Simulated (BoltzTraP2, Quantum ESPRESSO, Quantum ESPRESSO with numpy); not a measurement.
## ZnSe (Stilleite): |S| of holes against n = N_ionised, fitted and tested on a withheld row

System: ZnSe (Stilleite), 1 Zn and 1 Se in the cell, space group F-43m. Cell as run: a = 4.008, b = 4.008, c = 4.008 Å, angles 60.0, 60.0, 60.0°, 2 atoms. From the study “What limits the mobility in ZnSe (Stilleite)”.

Method: DFT LDA, scalar-relativistic, plane waves, PseudoDojo norm-conserving pseudopotentials (Quantum ESPRESSO 7.5). Settings shared by all rows: cutoff 86 Ry, fixed occupations. The relaxation-time mobilities include in-scattering, computed again from the inputs after a first pass without it. The continuum model cannot tell whether a carrier traps itself on a few atoms, as holes do in many halides and oxides. Two models stand side by side: the polaron model dresses the carrier and counts polar modes alone, while the relaxation-time model keeps the bare mass and adds acoustic and impurity scattering, so their mobilities need not agree. Hellwarth's formula also reads low where kT is well under the phonon energy, by about 3kT/2ħω. These are closed-form models on parabolic, isotropic bands, good for trends.

Parabolic valleys; elastic rates added, polar scattering with in-scattering (Rode's ladder).

Results; the value marked ? is withheld:

```csv
n = N_ionised (cm⁻³),|S| of holes (μV/K)
1.000e15,1143
1.000e16,946
1.000e17,752
1.000e18,?
1.000e19,385
1.000e20,193
```

Q: Fit the rows given and predict the |S| of holes at n = N_ionised = 1.000e18 cm⁻³.

**Law.** For a non-degenerate semiconductor the Seebeck coefficient moves by (k/e) ln 10 = 198 μV/K for each decade of carriers, a straight line in log10 n. Only rows with |S| over 200 μV/K (a picked bound, near the onset of degeneracy) and past any maximum of |S| are used. In symbols, S = c0 + c1 log10 n, with |S| of holes in μV/K.

**Fit.** Least squares on 4 rows: the means are 16.75 for log10 n and 806.5 for the value; the sums about the means are Sxx = 8.75 and Sxy = -1655.5. So c1 = Sxy/Sxx = -189.2 and c0 = 806.5 − c1 × 16.75 = 3975.6.

```csv
n = N_ionised (cm⁻³),log10 n,computed,fit,computed − fit
1.000e15,15,1143,1137.6,5.4
1.000e16,16,946,948.4,-2.4
1.000e17,17,752,759.2,-7.2
1.000e19,19,385,380.8,4.2
```

The slope is -189 μV/K a decade, 95 % of the non-degenerate 198.

**Prediction.** At n = N_ionised = 1.000e18 cm⁻³, log10 n = 18, so the law predicts 570.0 μV/K. The computed value is 567 μV/K, 3.0 below the prediction (0.5 % of it). The row lies between fitted rows, so this is an interpolation. The miss is smaller than the rms residual of the fit, 5.1.

Measured cost of this study's runs, whether or not they are used above (LDA, ZnSe, 2 atoms), on shared hosts:

| program | run | k-mesh | cutoff | dense mesh | hardware | runs | wall time |
| --- | --- | --- | --- | --- | --- | --- | --- |
| Quantum ESPRESSO's pw.x | SCF | 6×6×6 | 86 Ry | – | 8 MPI ranks of Arm Neoverse V1 | 5 | 3.7 to 7 s each |
| Quantum ESPRESSO's pw.x | SCF | 8×8×8 | 86 Ry | – | 8 MPI ranks of Arm Neoverse V1 | 1 | 8 s |
| Quantum ESPRESSO's pw.x | states at fixed density | 20×20×20 | 86 Ry | 20×20×20 | 8 MPI ranks of Arm Neoverse V1 | 1 | 30 s |
| Quantum ESPRESSO's pw.x | bands at fixed density | – | 86 Ry | – | 8 MPI ranks of Arm Neoverse V1 | 7 | 1.5 to 15 s each |
| BoltzTraP2 | BoltzTraP2 interpolation and integration | – | – | 20×20×20 | 8 threads of Arm Neoverse V1 | 1 | 7.1 s |
| Quantum ESPRESSO's pw.x | relaxation of atoms | 6×6×6 | 86 Ry | – | 8 MPI ranks of Arm Neoverse V1 | 2 | 28 s each |
| Quantum ESPRESSO's ph.x | phonons by linear response | 8×8×8 | 86 Ry | – | 8 MPI ranks of Arm Neoverse V1 | 1 | 3.5 min |
| Quantum ESPRESSO's dynmat.x | zone-centre modes, IR and Raman | 8×8×8 | 86 Ry | – | 1 thread of Arm Neoverse V1 | 2 | 0.46 s each |

Each time is that of one step. Some steps read the files of earlier runs, which need not all be listed here.

[Launcher and loader lines and one remark on files are left out of these logs.]

[Logs are printed without paths, hosts, clocks, repeated set-up lines and the standing remarks that a program may print on its own settings, such as how far it seeks lower states.]

[Hosts, paths, dates, database ids (printed as entryN), source tags and the programs' standing remarks are cut or masked in the printed files.]
